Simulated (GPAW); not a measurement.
# How RbBr absorbs and reflects light

Aim: the dielectric function of RbBr, and the optical constants that follow from it. The cell comes from an older database entry, whose edges can differ from later determinations, mostly by under a per cent.

Method: DFT, PBE, plane-wave PAW (GPAW data sets), scalar-relativistic, RPA, optical limit, in GPAW 26.7.0.

The database entry behind the starting cell differs from later determinations by our own check (about 0.5 % short), so it need not match the best structure at ambient conditions.

**1. The starting structure**

Symmetry: Fm-3m, No. 225, cubic system. The conventional cell has a = 6.854 Å, b = 6.854 Å, c = 6.854 Å, α = 90.00°, β = 90.00°, γ = 90.00°. Rb has 6 Br at 3.43 Å nearest. Nearest to Br lie 6 Rb at 3.43 Å. Farther neighbours and most contacts between anions are not listed.

As a file:

```
Rb Br
1.0
     0.00000    3.42700    3.42700
     3.42700    0.00000    3.42700
     3.42700    3.42700    0.00000
Rb Br
1 1
Cartesian
  0.0000 0.0000 0.0000
  3.4270 3.4270 3.4270
```

**2. Bands for the response**

At the fixed density, many empty bands are solved on the mesh of the response, since the spectrum sums over them.

This step: DFT, PBE, plane-wave PAW (GPAW data sets), scalar-relativistic, bands at fixed density (GPAW 26.7.0).

nscf.py reads:

```python
from ase.dft.bandgap import bandgap
from gpaw import GPAW, FermiDirac

calc = GPAW('gs.gpw').fixed_density(kpts={'size': (9, 9, 9), 'gamma': True}, nbands=51, convergence={'bands': 45},
                                    occupations=FermiDirac(0.001), txt='nscf.txt')
print('gap (eV)', bandgap(calc, output=None)[0])
print('direct gap (eV)', bandgap(calc, direct=True, output=None)[0])
print('top band over the Fermi level (eV)', min(calc.get_eigenvalues(kpt=k)[44] for k in range(len(calc.get_ibz_k_points()))) - calc.get_fermi_level())
calc.write('full.gpw', mode='all')
```

The run is started by

```
$ OMP_NUM_THREADS=1 python nscf.py
```

Numbers of over 12 decimals in the logs are rounded to 6 here.

The program printed:

```text
Diagonalizing LCAO Hamiltonian
Converting LCAO to pw mode
convergence criteria:
- Maximum integral of absolute [eigenst]ate change: 4e-08 eV^2 / valence electron
maximum number of iterations: 150

SCF iterations
|iter     |      energy | eigst |  dens |
|iter:   1||             | +3.84 |       |
|iter:   2||             | +2.49 |       |
|iter:   3||             | +1.44 |       |
|iter:   4||             | +0.12 |       |
|iter:   5||             | -1.06 |       |
|iter:   6||             | -2.07 |       |
|iter:   7||             | -3.02 |       |
|iter:   8||             | -3.99 |       |
|iter:   9||             | -4.88 |       |
|iter:  10||             | -5.76 |       |
|iter:  11||             | -6.49 |       |
|iter:  12||             | -7.06 |       |
|iter:  13||             | -7.59c|       |
SCF steps: 13
  __  _  _
 | _ |_)|_||  |
 |__||  | ||/\| - 26.7.0

Versions:
  Python: 3.12.14
  ASE:    3.29.0
  Numpy:  2.5.5
  Scipy:  1.18.1
  Libxc:  7.0.0

Input parameters:
  mode=PW(ecut=500.0),
  convergence={'bands': 45},
  gpts=array([25, 25, 25]),
  kpts=MonkhorstPack(size=(9, 9, 9), gamma=True),
  maxiter=150,
  nbands=51,
  occupations=Occupations(name='fermi-dirac', width=0.001, fixmagmom=False),
  parallel={},
  xc=XC(name='PBE')

--- standard output ---
gap (eV) 4.367743
direct gap (eV) 4.367743
top band over the Fermi level (eV) 28.943161
```

It took 73 s on 1 thread of Arm Neoverse V1, shared host; peak memory 0.22 GiB.

Numbers from this step:

| Quantity | Value |
| --- | --- |
| gap on the k-mesh | 4.368 eV |
| direct gap on the mesh | 4.368 eV |

**3. Dielectric function, RPA**

Transitions between filled and empty bands, summed over the zone, give the optical response, so mesh, band count and broadening shape it.

The induced potential is part of this response.

This step: DFT, PBE, plane-wave PAW (GPAW data sets), scalar-relativistic, RPA, optical limit (GPAW 26.7.0).

df.py reads:

```python
from gpaw.response.df import DielectricFunction

df = DielectricFunction('full.gpw', frequencies={'type': 'nonlinear', 'domega0': 0.03, 'omega2': 8},
                        ecut=50,
                        eta=0.15,
                        nbands=45,
                        txt='df.txt')
for direction in ['x']:
    df.get_dielectric_function(xc='RPA', direction=direction, filename=f'df_{direction}.csv')
```

The run is started by

```
$ OMP_NUM_THREADS=1 python df.py
```

The program printed:

```text
Using integrator: PointIntegrator
NonLinearFrequencyDescriptor(from 0.000 to 58.991 eV, 486 points)
Nonperiodic BCs:  [False False False]
Using integrator: PointIntegrator
NonLinearFrequencyDescriptor(from 0.000 to 58.991 eV, 486 points)
Nonperiodic BCs:  [False False False]

Calculating chi0 body with:
    Ground state adapter containing:
    Number of spins: 1
    Number of kpoints: 729
    Number of irreducible kpoints: 35
    Number of completely occupied states: 8
    Number of partially occupied states: 8

    Linear response parametrization:
    q_c: [0.0, 0.0, 0.0]
    Number of frequency points: 486
    Planewave cutoff: 50.0
    Number of bands: 45
    Number of planewaves: 59
    Broadening (eta): 0.15

Integrating chi0 body.

Symmetries of q_c:
    Direct symmetries (Uq -> q): 48
    Indirect symmetries (TUq -> q): 0
In total 48 allowed symmetries.

35 groups of equivalent kpoints. 95.198903% reduction.

Integral kind: spectral function

Calculating chi0 optical extensions with:
    Ground state adapter containing:
    Number of spins: 1
    Number of kpoints: 729
    Number of irreducible kpoints: 35
    Number of completely occupied states: 8
    Number of partially occupied states: 8

    Linear response parametrization:
    Number of frequency points: 486
    Planewave cutoff: 50.0
    Number of bands: 45
    Number of planewaves: 59
    Broadening (eta): 0.15
Integrating chi0 head and wings.

Symmetries of q_c:
    Direct symmetries (Uq -> q): 48
    Indirect symmetries (TUq -> q): 0
In total 48 allowed symmetries.

35 groups of equivalent kpoints. 95.198903% reduction.

Integral kind: spectral function wings
```

Elapsed: 10 s, on 1 thread; peak memory 0.29 GiB.

This step gave:

- electronic dielectric constant ε∞, mean over x, y and z (by symmetry where fewer were run): 2.352
- main peak of Im epsilon, first axis: 7.251 eV
- centre of weight of the strongest loss peak in the window: 11.70 eV

Some rows of df_x.csv (energy; Re and Im without local fields; Re and Im with them):

```text
0.000000, 2.810904, 0.000000, 2.351977, 0.000000
0.429336, 2.815528, 0.003249, 2.355237, 0.002291
0.878195, 2.830487, 0.006811, 2.365787, 0.004805
1.347938, 2.858079, 0.010937, 2.385259, 0.007722
1.840057, 2.901939, 0.016034, 2.416250, 0.011340
2.356191, 2.968087, 0.022853, 2.463102, 0.016216
2.898142, 3.067361, 0.033022, 2.533745, 0.023586
3.467895, 3.222452, 0.051163, 2.645228, 0.037106
4.067647, 3.499368, 0.103695, 2.849682, 0.079107
4.699832, 3.902759, 0.588764, 3.138185, 0.494142
5.367152, 4.111915, 1.046861, 3.191485, 0.829850
6.072622, 4.394165, 2.111494, 3.307340, 1.356267
6.819608, 3.603278, 3.369064, 3.058219, 2.079019
7.611886, 1.766996, 2.858535, 1.658274, 2.149802
8.453705, 2.770982, 2.178875, 2.028762, 1.170333
9.349861, 0.775891, 3.793073, 1.952861, 2.457309
10.305790, -0.227054, 1.835732, 0.558203, 2.173889
11.327680, 0.739812, 0.874765, 0.548704, 0.967931
12.422601, 1.129513, 1.040476, 0.925158, 0.736387
13.598673, 1.823324, 0.679207, 1.145630, 0.347685
```

Values under the direct gap are tails of Lorentzian lines. The Im ε, E ∥ x by photon energy; read off at these points:

photon energy (eV), Im ε, E ∥ x and a bar:
```
     0.00       0.00 
     0.50       0.00 
     1.00       0.01 
     1.50       0.01 
     2.00       0.01 
     2.50       0.02 
     3.00       0.03 
     3.50       0.04 
     4.00       0.07 #
     4.50       0.23 ##
     5.00       0.43 #####
     5.50       0.81 #########
     6.00       1.26 #############
     6.50       1.46 ################
     7.00       2.11 ######################
     7.27       2.81 ##############################
     7.50       2.07 ######################
     8.00       1.28 ##############
     8.50       1.19 #############
     9.00       1.96 #####################
     9.50       2.36 #########################
     9.82       2.69 #############################
    10.00       2.40 ##########################
    10.50       1.83 ####################
    11.00       1.22 #############
    11.50       0.93 ##########
    12.00       0.76 ########
    12.50       0.80 #########
    13.00       0.57 ######
    13.50       0.35 ####
```

Re ε, E ∥ x against photon energy:

```tsv
photon energy (eV)	Re ε, E ∥ x
0.0	2.35
0.5	2.36
1.0	2.37
1.5	2.39
2.0	2.43
2.5	2.48
3.0	2.55
3.5	2.65
4.0	2.82
4.5	3.09
5.0	3.09
5.5	3.06
6.0	3.42
6.5	3.12
7.0	2.91
7.5	1.74
8.0	1.57
8.5	2.08
9.0	2.39
9.5	1.67
10.0	0.804
10.5	0.250
11.0	0.347
11.5	0.621
12.0	0.683
12.5	0.910
13.0	0.776
13.5	1.05
```

The refractive index n and extinction k by photon energy:

```tsv
photon energy (eV)	n	k
0.0	1.53	0
0.5	1.54	8.7e-4
1.0	1.54	0.00179
1.5	1.55	0.00283
2.0	1.56	0.00408
2.5	1.57	0.00568
3.0	1.60	0.00795
3.5	1.63	0.0117
4.0	1.68	0.0208
4.5	1.76	0.0653
5.0	1.76	0.121
5.5	1.76	0.230
6.0	1.88	0.336
6.5	1.81	0.402
7.0	1.80	0.584
7.5	1.49	0.695
8.0	1.34	0.477
8.5	1.50	0.398
9.0	1.66	0.594
9.5	1.51	0.782
10.0	1.29	0.929
10.5	1.02	0.893
11.0	0.898	0.677
11.5	0.933	0.501
12.0	0.923	0.411
12.5	1.03	0.390
13.0	0.932	0.306
13.5	1.04	0.166
```

Reflectivity at normal incidence, E ∥ x against photon energy; read off at these points:

```tsv
photon energy (eV)	reflectivity at normal incidence, E ∥ x (%)
0.00	4.44
0.50	4.45
1.00	4.51
1.50	4.61
2.00	4.77
2.50	4.98
3.00	5.29
3.50	5.73
4.00	6.43
4.50	7.60
5.00	7.78
5.50	8.27
6.00	10.6
6.50	10.2
7.00	12.0
7.27	14.7
7.50	10.8
8.00	6.03
8.50	6.33
9.00	10.6
9.50	12.6
10.00	15.5
10.50	16.3
11.00	11.5
11.50	6.40
12.00	4.53
12.50	3.57
13.00	2.57
13.50	0.705
```

The loss function −Im 1/ε at q → 0, E ∥ x has structure finer than the step of the table below, so its rows give means over 0.5 eV, whole bins alone (the curve runs from 0 to 14.0 eV). Peaks (eV: height): 7.85: 0.378, 11.25: 0.799, 12.67: 0.651.

Values under the direct gap are tails of Lorentzian lines. The loss function −Im 1/ε at q → 0, E ∥ x by energy loss; means over each step:

energy loss (eV), loss function −Im 1/ε at q → 0, E ∥ x and a bar:
```
      0.5      0.000 
      1.0      0.001 
      1.5      0.002 
      2.0      0.002 
      2.5      0.003 
      3.0      0.004 
      3.5      0.005 
      4.0      0.009 
      4.5      0.029 #
      5.0      0.051 ##
      5.5      0.074 ###
      6.0      0.092 ####
      6.5      0.125 #####
      7.0      0.168 #######
      7.5      0.287 ###########
      8.0      0.318 #############
      8.5      0.212 ########
      9.0      0.201 ########
      9.5      0.270 ###########
     10.0      0.362 ##############
     10.5      0.542 ######################
     11.0      0.737 #############################
     11.5      0.750 ##############################
     12.0      0.702 ############################
     12.5      0.584 #######################
     13.0      0.576 #######################
     13.5      0.305 ############
```

At chosen wavelengths:

```tsv
wavelength (nm)	n	k	R (%)	1/α
800	1.55	0.003	4.6	22 µm
633	1.56	0.004	4.8	13 µm
532	1.57	0.005	4.9	8.3 µm
450	1.59	0.007	5.1	5.3 µm
405	1.60	0.008	5.3	3.9 µm
248	1.76	0.121	7.8	163 nm
193	1.80	0.399	10.0	39 nm
```

Below the direct gap, k and the depth come from the tails of the Lorentzian lines, not from transitions.

Rows near the edge hang on the gap, which this functional as a rule makes too small, and phonon-assisted absorption is left out.

**4. Results**

* electronic dielectric constant ε∞, mean over x, y and z (by symmetry where fewer were run) (RPA): 2.35
* main peak of Im epsilon, first axis: 7.25 eV
* centre of weight of the strongest loss peak in the window, first axis: 11.7 eV

At this level (PBE, RPA) RbBr has ε∞ = 2.35 and n = 1.54 at 1550 nm, and Im ε peaks at 7.3 eV. On the mesh the gap is 4.37 eV and the least direct gap 4.37 eV. Local fields change the static value along x from 2.81 to 2.35 (-16 %). Distinct maxima of Im ε, read by a parabola through the highest points, lie at 5.42 eV (0.86), 7.25 eV (2.8), 9.38 eV (2.5) and 9.84 eV (2.7). Excitons and phonon-assisted transitions are missing; PBE gaps are as a rule too small, which pulls the onset down and ε∞ up. The sum runs over mesh points, so small or evenly spaced maxima can still be ripples of the mesh.

[Machine, clock and banner lines and Python warnings are left out of the logs.]

[Logs are printed without paths, hosts, clocks, repeated set-up lines and the standing remarks that a program may print on its own settings, such as how far it seeks lower states.]

[Hosts, paths, dates, database ids (printed as entryN), source tags and the programs' standing remarks are cut or masked in the printed files.]
